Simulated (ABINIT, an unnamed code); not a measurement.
# Excitons of CsHgF3 (Pm-3m): kernels and approximations, part 2 of 3

Wanted: excitons and ε₂ of CsHgF3 (Pm-3m), with cost.

ABINIT 10.8.3 and the unnamed code; LDA and many-body steps on it, plane waves. Known limits of the many-body steps: not at the basis limit; d shell near the gap, gap tends to lie low; no spin-orbit coupling; coarse k mesh; bindings not settled in the k mesh.

So far. Step 5 (Excitons): The lowest state lies at 3.465 eV, 1.241 eV under the direct gap. Step 6 (Triplet (no exchange term)): The lowest triplet lies at 3.442 eV; without spin-orbit coupling triplets are dark, so no spectrum is read.

### 7. Beyond Tamm-Dancoff

Level of this step: Bethe-Salpeter equation on LDA with a scissors shift, plane waves, norm-conserving pseudopotentials (ABINIT).

run.abi

```
acell 3*1.0 Angstrom
rprim 
  4.570000000000 0.000000000000 0.000000000000
  0.000000000000 4.570000000000 0.000000000000
  0.000000000000 0.000000000000 4.570000000000
ntypat 3
znucl 55 80 9
natom 5
typat 1 2 3 3 3
xred 
  0.000000000000 0.000000000000 0.000000000000
  0.500000000000 0.500000000000 0.500000000000
  0.000000000000 0.500000000000 0.500000000000
  0.500000000000 0.000000000000 0.500000000000
  0.500000000000 0.500000000000 0.000000000000
pp_dirpath "pseudos"
pseudos "Cs.upf, Hg.upf, F.upf"
ecut 36
ngkpt 2 2 2
nshiftk 1
shiftk 0 0 0
kptopt 1
chksymbreak 0
istwfk *1
occopt 1
irdwfk 1
optdriver 99
bs_calctype 1
mbpt_sciss 2.124 eV
bs_loband 18
nband 27
bs_exchange_term 1
bs_coulomb_term 11
bs_coupling 1
bs_algorithm 1
bs_freq_mesh 0 9 0.05 eV
zcut 0.15 eV
ecuteps 3.6
ecutwfn 18
inclvkb 2
irdscr 1
indata_prefix "in"
outdata_prefix "out"
tmpdata_prefix "tmp"
```

Started as:

```bash
$ OMP_NUM_THREADS=1 mpirun -n 4 abinit run.abi > log
```

Numbers of over 12 decimals in the logs are rounded to 6 here.

Output:

```text
.Version 10.8.3 of ABINIT. v10.8.2 released Aug 2026.

 Symmetries : space group Pm -3 m (#221); Bravais cP (primitive cubic)
[... echo of the input left out ...]
== DATASET  1 ==================================================================
-   mpi_nproc: 4, omp_nthreads: 1 (-1 if OMP is not activated)

--- !DatasetInfo
iteration_state: {dtset: 1, }
dimensions: {natom: 5, nkpt: 4, mband: 27, nsppol: 1, nspinor: 1, nspden: 1, mpw: 2373, }
cutoff_energies: {ecut:  18.0, pawecutdg:  -1.0, }
electrons: {nelect:   5.00000000E+01, charge:   0.00000000E+00, occopt:   1.00000000E+00, tsmear:   1.00000000E-02, }

 Exciton: Calculation of dielectric properties by solving the Bethe-Salpeter equation
 in frequency domain and reciprocal space on a transitions basis set.
 Based on a program developed by L. Reining, V. Olevano, F. Sottile,
 S. Albrecht, and G. Onida. Incorporated in ABINIT by M. Giantomassi.

.Using double precision arithmetic ; gwpc =  8

[... cell and pseudopotentials left out ...]
--------------------------------------------------------------------------------

 ==== K-mesh for the wavefunctions ====
 Number of points in the irreducible wedge :     4
[... list of points left out ...]
 Together with 48 symmetry operations and time-reversal symmetry
 yields     8 points in the full Brillouin Zone.

 ==== Q-mesh for the screening function ====
 Number of points in the irreducible wedge :     4
[... list of points left out ...]
 Together with 48 symmetry operations and time-reversal symmetry
 yields     8 points in the full Brillouin Zone.

 vcoul_init : cutoff-mode = AUXILIARY_FUNCTION
 q-points for optical limit:   1
     1)      0.000010    0.000020    0.000030
 setmesh: FFT mesh size selected  =    24x   24x   24
          total number of points  =        13824
[...]
q = (  0.000000  1.374470  0.000000) [r.l.u.]
 q = (  0.000000  0.000000  1.374470) [r.l.u.]
 q = (  1.374470  0.000000  0.000000) [r.l.u.]
 q = (  0.000000  1.374470  0.000000) [r.l.u.]
 q = (  0.000000  0.000000  1.374470) [r.l.u.]
 Number of electrons calculated from density =   49.9415; Expected =   50.0000
 average of density, n =  0.077538
 r_s =    1.4548
 omega_plasma =   26.8605 [eV]

. Writing resonant excitonic Hamiltonian on file out_BSR; file size=   0.00 [Gb].
. Writing coupling excitonic Hamiltonian on file out_BSC; file size=   0.00 [Gb].
. Direct diagonalization of the full excitonic Hamiltonian, Matrix size= 256
. Using LAPACK sequential version to solve FHv = ev with H positive definite.
 First excitonic eigenvalue:    3.47 [eV].
 Last  excitonic eigenvalue:   11.88 [eV].

 GW  direct gap       4.71  0.00 [eV]
 EXC direct gap       3.47  0.00 [eV]
 EXC binding energy   1.24  0.00 [eV]

 Excitonic eigenvalues up to the GW energy gap [eV]
129 (  3.47  0.00)
130 (  3.47  0.00)
131 (  3.47  0.00)
132 (  3.73  0.00)
133 (  3.73  0.00)
134 (  3.73  0.00)

 Macroscopic dielectric function:
 omega [eV] <KS_RPA_nlf>  <GW_RPA_nlf>  <BSE>
   0.0000   1.9444   0.0000   1.5672   0.0000   1.7560  -0.0000
   0.0500   1.9447   0.0016   1.5672   0.0003   1.7562   0.0008
   0.1000   1.9455   0.0033   1.5674   0.0006   1.7565   0.0015
[...]
0.4000   1.9621   0.0137   1.5704   0.0024   1.7641   0.0062
   0.4500   1.9669   0.0156   1.5712   0.0027   1.7663   0.0070

 Writing KS-RPA macroscopic dielectric function without local fields to file: out_RPA_NLF_MDF
 Writing GW-RPA macroscopic dielectric function without local fields to file: out_GW_NLF_MDF
 Writing EXC Macroscopic dielectric function to file: out_EXC_MDF

== END DATASET(S) ==============================================================
================================================================================

 -outvars: echo values of variables after computation  --------
           etotal      0.0000000000E+00
            nband          27
             nkpt           4
          spgroup         221
 [... the other variables as echoed above ...]

 Calculation completed.
```

This step gave:

- direct gap of the transition levels: 4.706 eV
- transitions in the window: 128
- lowest state: 3.47 eV
- binding of the lowest state below the direct gap: 1.236 eV
- Coulomb term of one mesh cell: 1.345 eV

The binding is 0.92 times the screened Coulomb term of one mesh cell (1.34 eV), so it is not shown settled.

The lowest state lies at 3.470 eV, 1.236 eV under the direct gap.

### 8. Dielectric constant by perturbation theory

This step: unnamed code; DFT, LDA, linear response to an electric field, plane waves, PAW.

The response to a uniform field gives ε∞, a yardstick for the screening that GW builds on its mesh.

input.yaml

```yaml
crystal:
  lattice:
    - [4.57, 0.0, 0.0]
    - [0.0, 4.57, 0.0]
    - [0.0, 0.0, 4.57]
  atoms:
    - { symbol: Cs, position: [0.0, 0.0, 0.0] }
    - { symbol: Hg, position: [0.5, 0.5, 0.5] }
    - { symbol: F, position: [0.0, 0.5, 0.5] }
    - { symbol: F, position: [0.5, 0.0, 0.5] }
    - { symbol: F, position: [0.5, 0.5, 0.0] }
kpoints:
  mp_grid: { grid: [6, 6, 6] }
hamiltonian:
  xc: lda
scf:
  occupations: { method: fixed }
dielectric: {}
```

Started as:

```bash
$ dft run input.yaml --threads 4 --pin off --max-ram 7372MiB --backend cpu --events-out ev --progress --plain --runs-dir out
```

Output:

```text
Engine: dft, x86_64-unknown-linux-gnu
Pseudopotentials: kind: paw
Pseudopotential: Cs, paw, valence charge 9, recommended cutoff 420 eV (normal), Cs.paw
Pseudopotential: Hg, paw, valence charge 20, recommended cutoff 420 eV (normal), Hg.paw
Pseudopotential: F, paw, valence charge 7, recommended cutoff 420 eV (normal), F.paw
Functional definition: SPW92
  exchange = slater_x
  correlation = pw_c
[...]
site 2:
[...]
site 3:
[...]
0.00000    0.00000   -0.95251
    site 4:
        -0.95251   -0.00000   -0.00000
         0.00000   -0.95251    0.00000
         0.00000    0.00000   -2.14436
  Z* charge neutrality: 5.006e-4 e pre-enforcement
  solved inside a basis spanned on kpoints, on 6×6×6 k-points, its susceptibility summed on 10×10×10: ε∞ is read to err by 8.6e-3, Z* by 2.1e-2 e (field_mesh: kpoints solves on kpoints); Z* is corrected for what the basis lacks
[key lines of the parts left out:]
SCF converged after 9 iterations
Free energy (F): -21410.170424 eV
Fermi energy:    5.309802 eV
```

The job ended after 17 s (4 threads; peak memory 0.83 GiB; 59 s of CPU time).

The field response gives a mean ε∞ of 3.38, which the model screening below takes as its input.

### 9. Model screening

This step: ABINIT 10.8.3; Bethe-Salpeter equation on LDA with a scissors shift, plane waves, norm-conserving pseudopotentials.

run.abi: that of step 7 with these lines changed.

```diff
@@ -29,9 +29,9 @@
 mbpt_sciss 2.124 eV
-bs_loband 18
+bs_loband 12
 nband 27
 bs_exchange_term 1
-bs_coulomb_term 11
-bs_coupling 1
-bs_algorithm 1
-bs_freq_mesh 0 9 0.05 eV
+bs_coulomb_term 21
+bs_coupling 0
+bs_algorithm 2
+bs_freq_mesh 0 11 0.1 eV
 zcut 0.15 eV
@@ -40,3 +40,6 @@
 inclvkb 2
-irdscr 1
+mdf_epsinf 3.38
+irdden 1
+bs_haydock_niter 300
+bs_haydock_tol -0.02 0
 indata_prefix "in"
```

Started as:

```bash
$ OMP_NUM_THREADS=1 mpirun -n 4 abinit run.abi > log
```

Output:

```text
.Version 10.8.3 of ABINIT. v10.8.2 released Aug 2026.

 Symmetries : space group Pm -3 m (#221); Bravais cP (primitive cubic)
[... echo of the input left out ...]
== DATASET  1 ==================================================================
-   mpi_nproc: 4, omp_nthreads: 1 (-1 if OMP is not activated)

--- !DatasetInfo
iteration_state: {dtset: 1, }
dimensions: {natom: 5, nkpt: 4, mband: 27, nsppol: 1, nspinor: 1, nspden: 1, mpw: 2373, }
cutoff_energies: {ecut:  18.0, pawecutdg:  -1.0, }
[...]
0.1000   2.1964   0.0035   1.7611   0.0007   1.9990   0.0017
   0.2000   2.1998   0.0070   1.7617   0.0013   2.0007   0.0033
[...]
0.8000   2.2750   0.0332   1.7754   0.0056   2.0354   0.0146
   0.9000   2.2987   0.0393   1.7794   0.0064   2.0458   0.0169

== END DATASET(S) ==============================================================
================================================================================

 -outvars: echo values of variables after computation  --------
           etotal      0.0000000000E+00
            nband          27
             nkpt           4
          spgroup         221
 [... the other variables as echoed above ...]

 Calculation completed.
```

Numbers from this step:

```yaml
direct_gap_of_the_transition_levels: 4.706 eV
transitions_in_the_window: 224
coulomb_term_of_one_mesh_cell: 1.325 eV
```

### 10. Empty states on the mesh, 4×4×4 mesh, 42 bands

This step: DFT, LDA, plane waves, norm-conserving pseudopotentials.

run.abi: that of step 9 with these lines changed.

```diff
@@ -18,28 +18,15 @@
 ecut 36
-ngkpt 2 2 2
+ngkpt 4 4 4
 nshiftk 1
-shiftk 0 0 0
-kptopt 1
+shiftk 0.11 0.21 0.31
+kptopt 3
 chksymbreak 0
+iscf -2
+irdden 1
 istwfk *1
-occopt 1
-irdwfk 1
-optdriver 99
-bs_calctype 1
-mbpt_sciss 2.124 eV
-bs_loband 12
-nband 27
-bs_exchange_term 1
-bs_coulomb_term 21
-bs_coupling 0
-bs_algorithm 2
-bs_freq_mesh 0 11 0.1 eV
-zcut 0.15 eV
-ecuteps 3.6
-ecutwfn 18
-inclvkb 2
-mdf_epsinf 3.38
-irdden 1
-bs_haydock_niter 300
-bs_haydock_tol -0.02 0
+nband 42
+nbdbuf 4
+tolwfr 1e-09
+nstep 60
+prtvol 0
 indata_prefix "in"
```

Output:

```text
.Version 10.8.3 of ABINIT. v10.8.2 released Aug 2026.

 Symmetries : space group Pm -3 m (#221); Bravais cP (primitive cubic)
[... echo of the input left out ...]
== DATASET  1 ==================================================================
-   mpi_nproc: 4, omp_nthreads: 1 (-1 if OMP is not activated)

--- !DatasetInfo
iteration_state: {dtset: 1, }
dimensions: {natom: 5, nkpt: 64, mband: 42, nsppol: 1, nspinor: 1, nspden: 1, mpw: 6682, }
cutoff_energies: {ecut:  36.0, pawecutdg:  -1.0, }
[...]
0.01369    0.11527    0.33106    0.33202    0.37252    0.42705    0.42854    0.43229
   0.48235    0.48956    0.49755    0.62886    0.63104    0.63224    0.63711    0.69332
   0.69915    0.70127
 prteigrs : prtvol=0 or 1, do not print more k-points.

== END DATASET(S) ==============================================================
================================================================================

 -outvars: echo values of variables after computation  --------
            nband          42
             nkpt          64
          spgroup         221
 [... the other variables as echoed above ...]

 Calculation completed.
```

Numbers from this step:

* gap: 0.6972 eV
* k of the valence top: -0.4725, -0.4475, -0.4225
* k of the conduction bottom: 0.0275, 0.0525, 0.0775
* least direct gap: 2.764 eV
* k points computed: 64
* lowest point of the top converged band, above the valence top: 12.87 eV

On this mesh the gap is 0.697 eV.

### 11. Denser, shifted k mesh (4×4×4)

This step: Bethe-Salpeter equation on LDA with a scissors shift, plane waves, norm-conserving pseudopotentials.

run.abi: that of step 10 with these lines changed.

```diff
@@ -23,10 +23,23 @@
 chksymbreak 0
-iscf -2
+istwfk *1
+occopt 1
+irdwfk 1
+optdriver 99
+bs_calctype 1
+mbpt_sciss 2.124 eV
+bs_loband 12
+nband 27
+bs_exchange_term 1
+bs_coulomb_term 21
+bs_coupling 0
+bs_algorithm 2
+bs_freq_mesh 0 11 0.1 eV
+zcut 0.15 eV
+ecuteps 3
+ecutwfn 18
+inclvkb 2
+mdf_epsinf 3.38
 irdden 1
-istwfk *1
-nband 42
-nbdbuf 4
-tolwfr 1e-09
-nstep 60
-prtvol 0
+bs_haydock_niter 300
+bs_haydock_tol -0.02 0
 indata_prefix "in"
```

Output:

```text
.Version 10.8.3 of ABINIT. v10.8.2 released Aug 2026.

 Symmetries : space group Pm -3 m (#221); Bravais cP (primitive cubic)
[... echo of the input left out ...]
== DATASET  1 ==================================================================
-   mpi_nproc: 4, omp_nthreads: 1 (-1 if OMP is not activated)

--- !DatasetInfo
iteration_state: {dtset: 1, }
dimensions: {natom: 5, nkpt: 64, mband: 27, nsppol: 1, nspinor: 1, nspden: 1, mpw: 2364, }
cutoff_energies: {ecut:  18.0, pawecutdg:  -1.0, }
[...]
0.1000   2.2598   0.0020   1.8657   0.0006   2.0885   0.0012
   0.2000   2.2618   0.0040   1.8663   0.0011   2.0896   0.0023
[...]
0.8000   2.3037   0.0176   1.8779   0.0047   2.1135   0.0098
   0.9000   2.3162   0.0203   1.8812   0.0053   2.1205   0.0112

== END DATASET(S) ==============================================================
================================================================================

 -outvars: echo values of variables after computation  --------
           etotal      0.0000000000E+00
            nband          27
             nkpt          64
          spgroup         221
 [... the other variables as echoed above ...]

 Calculation completed.
```

Numbers from this step:

* direct gap of the transition levels: 4.888 eV
* transitions in the window: 1792
* Coulomb term of one mesh cell: 0.6627 eV

Mean over the three Cartesian directions of q; broadening 0.15 eV; transition window only. Limits: finite bands, cutoff and mesh; d shell near the gap, gap tends to lie low; no spin-orbit coupling; exciton not shown settled in the k mesh. ε₂ against photon energy; read off at these points:

```csv
photon energy (eV),BSE,no electron-hole interaction,"Kohn-Sham, no shift"
0.000,0,0,0
0.250,0.0029,0.0014,0.00507
0.500,0.00597,0.0029,0.0104
0.750,0.00915,0.0044,0.0163
1.000,0.0127,0.00597,0.0232
1.250,0.0167,0.00772,0.0318
1.500,0.0213,0.00957,0.0428
1.750,0.0268,0.0117,0.0585
2.000,0.0336,0.0142,0.0825
2.250,0.0424,0.017,0.128
2.500,0.054,0.0203,0.245
2.750,0.0703,0.0244,0.665
3.000,0.0941,0.0295,0.616
3.250,0.133,0.0361,1.13
3.500,0.203,0.0447,2.08
3.750,0.373,0.0571,3.18
3.900,0.611,0.067,3.88
4.000,0.966,0.0754,3.68
4.200,2.36,0.0988,3.21
4.250,2.27,0.107,3.15
4.500,2.02,0.174,2.40
4.750,4.09,0.432,1.77
5.000,5.03,0.699,1.57
5.100,5.38,0.620,1.61
5.250,4.24,0.803,1.51
5.500,2.25,1.61,1.19
5.750,1.56,2.44,0.819
6.000,1.18,3.89,0.690
6.250,0.934,3.40,0.728
6.500,0.870,2.86,0.663
6.750,0.676,2.04,0.566
7.000,0.456,1.61,0.641
7.250,0.392,1.61,0.586
7.500,0.400,1.31,0.597
7.750,0.419,0.980,0.465
8.000,0.366,0.736,0.412
8.250,0.340,0.713,0.459
8.500,0.343,0.708,0.582
8.750,0.278,0.588,0.743
9.000,0.246,0.597,0.883
9.250,0.341,0.618,0.863
9.500,0.737,0.579,0.509
9.750,0.519,0.544,0.281
10.000,0.522,0.403,0.191
10.250,0.608,0.456,0.168
10.500,0.633,0.503,0.242
10.750,0.459,0.665,0.388
```

### 12. Empty states on the mesh, 4×4×4 mesh, 42 bands

This step: DFT, LDA, plane waves, norm-conserving pseudopotentials.

run.abi: that of step 11 with these lines changed.

```diff
@@ -23,23 +23,10 @@
 chksymbreak 0
+iscf -2
+irdden 1
 istwfk *1
-occopt 1
-irdwfk 1
-optdriver 99
-bs_calctype 1
-mbpt_sciss 2.124 eV
-bs_loband 12
-nband 27
-bs_exchange_term 1
-bs_coulomb_term 21
-bs_coupling 0
-bs_algorithm 2
-bs_freq_mesh 0 11 0.1 eV
-zcut 0.15 eV
-ecuteps 3
-ecutwfn 18
-inclvkb 2
-mdf_epsinf 3.38
-irdden 1
-bs_haydock_niter 300
-bs_haydock_tol -0.02 0
+nband 42
+nbdbuf 4
+tolwfr 1e-09
+nstep 60
+prtvol 0
 indata_prefix "in"
```

Output:

```text
.Version 10.8.3 of ABINIT. v10.8.2 released Aug 2026.

 Symmetries : space group Pm -3 m (#221); Bravais cP (primitive cubic)
[... echo of the input left out ...]
== DATASET  1 ==================================================================
-   mpi_nproc: 4, omp_nthreads: 1 (-1 if OMP is not activated)

--- !DatasetInfo
iteration_state: {dtset: 1, }
dimensions: {natom: 5, nkpt: 64, mband: 42, nsppol: 1, nspinor: 1, nspden: 1, mpw: 6682, }
cutoff_energies: {ecut:  36.0, pawecutdg:  -1.0, }
[...]
0.01369    0.11527    0.33106    0.33202    0.37252    0.42705    0.42854    0.43229
   0.48235    0.48956    0.49755    0.62886    0.63104    0.63224    0.63711    0.69332
   0.69915    0.70127
 prteigrs : prtvol=0 or 1, do not print more k-points.

== END DATASET(S) ==============================================================
================================================================================

 -outvars: echo values of variables after computation  --------
            nband          42
             nkpt          64
          spgroup         221
 [... the other variables as echoed above ...]

 Calculation completed.
```

This step gave:

```
gap                                                           : 0.6972 eV
k of the valence top                                          : -0.4725, -0.4475, -0.4225
k of the conduction bottom                                    : 0.0275, 0.0525, 0.0775
least direct gap                                              : 2.764 eV
k points computed                                             : 64
lowest point of the top converged band, above the valence top : 12.87 eV
```

On this mesh the gap is 0.697 eV.

### 13. Denser, shifted k mesh (4×4×4)

This step: Bethe-Salpeter equation on LDA with a scissors shift, plane waves, norm-conserving pseudopotentials.

run.abi: that of step 12 with these lines changed.

```diff
@@ -23,10 +23,23 @@
 chksymbreak 0
-iscf -2
+istwfk *1
+occopt 1
+irdwfk 1
+optdriver 99
+bs_calctype 1
+mbpt_sciss 2.124 eV
+bs_loband 12
+nband 27
+bs_exchange_term 1
+bs_coulomb_term 21
+bs_coupling 0
+bs_algorithm 2
+bs_freq_mesh 0 11 0.1 eV
+zcut 0.15 eV
+ecuteps 3
+ecutwfn 18
+inclvkb 2
+mdf_epsinf 3.38
 irdden 1
-istwfk *1
-nband 42
-nbdbuf 4
-tolwfr 1e-09
-nstep 60
-prtvol 0
+bs_haydock_niter 300
+bs_haydock_tol -0.02 0
 indata_prefix "in"
```

Output:

```text
.Version 10.8.3 of ABINIT. v10.8.2 released Aug 2026.

 Symmetries : space group Pm -3 m (#221); Bravais cP (primitive cubic)
[... echo of the input left out ...]
== DATASET  1 ==================================================================
-   mpi_nproc: 4, omp_nthreads: 1 (-1 if OMP is not activated)

--- !DatasetInfo
iteration_state: {dtset: 1, }
dimensions: {natom: 5, nkpt: 64, mband: 27, nsppol: 1, nspinor: 1, nspden: 1, mpw: 2364, }
cutoff_energies: {ecut:  18.0, pawecutdg:  -1.0, }
[...]
0.1000   2.2598   0.0020   1.8657   0.0006   2.0885   0.0012
   0.2000   2.2618   0.0040   1.8663   0.0011   2.0896   0.0023
[...]
0.8000   2.3037   0.0176   1.8779   0.0047   2.1135   0.0098
   0.9000   2.3162   0.0203   1.8812   0.0053   2.1205   0.0112

== END DATASET(S) ==============================================================
================================================================================

 -outvars: echo values of variables after computation  --------
           etotal      0.0000000000E+00
            nband          27
             nkpt          64
          spgroup         221
 [... the other variables as echoed above ...]

 Calculation completed.
```

Numbers from this step:

```
direct gap of the transition levels : 4.888 eV
transitions in the window           : 1792
Coulomb term of one mesh cell       : 0.6627 eV
```

(Continued in part 3 of 3.)

[Paths, hosts, dates, memory and timing lines, banners, echoed tables and standing remarks are left out of the program output.]

[Logs are printed without paths, hosts, clocks, repeated set-up lines and the standing remarks that a program may print on its own settings, such as how far it seeks lower states.]

[Runs of the session that timed out or met a known fault of the program may be left out.]

[Hosts, paths, dates, database ids (printed as entryN), source tags and the programs' standing remarks are cut or masked in the printed files.]

[G0W0 gaps are taken among the corrected bands and points alone; a level outside them can change the order at an edge.]

[Where the unnamed code stands beside ABINIT at settings called matched, ABINIT's density can come from a denser mesh and the files from another edition; pairs whose starting gaps differed by over 0.03 eV were left out, so agreement reads better than it is.]
